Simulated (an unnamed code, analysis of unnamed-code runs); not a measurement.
Entries from a set of simulations; values are calculated unless marked as measured.

## Migration in AlGaN2 (P3m1): V_Al hop (3.1 Å), charge −3

The cell holds 71 atoms: 17 Al, 18 Ga and 36 N. Cell: a = 9.440 Å, b = 9.440 Å, c = 10.193 Å, α = 90.0°, β = 90.0°, γ = 120.0°. It derives from AlGaN2 (space group P3m1). Nearest the centre at fractional (0.500, 0.667, 0.500): N47 at 1.20 Å, Al41 at 1.54 Å, N67 at 2.47 Å, N39 at 2.49 Å, N15 at 2.62 Å, Ga46 at 2.64 Å, N44 at 2.65 Å, Ga42 at 2.68 Å. The cell carries charge −3.

- method: plane-wave PAW DFT, PBEsol; relaxation of all atoms of a defect supercell at fixed charge in a uniform background (and 1 further level or step)
- program: unnamed code
- settings of one run: cutoff 420 eV, 1×1×1 k-mesh, hop length ideal 3.14669 Å
- cost: 3 runs, 9.2 min in all on 4 threads of Arm Neoverse V1, shared host (the runs of this entry)
- notes: The cell carries charge −3 in a uniform background. One k-point samples the zone, so gaps and level spacings can miss the band edges.
- barrier forward: 2.10 eV
- barrier backward: 2.10 eV
- end less start: 0.00 eV
- hop length: 3.07 Å
- band iterations, as the log counts them: 8

The top of the band lies 2.10 eV above the start and 2.10 eV above the end, which are alike in energy and neighbours. With an assumed prefactor of 1e13 per second it gives one hop a second along this one path at about 810 K; whether such hops link up through the crystal wasn't checked.

[Hosts, paths, dates, database ids (printed as entryN), source tags and the programs' standing remarks are cut or masked in the printed files.]
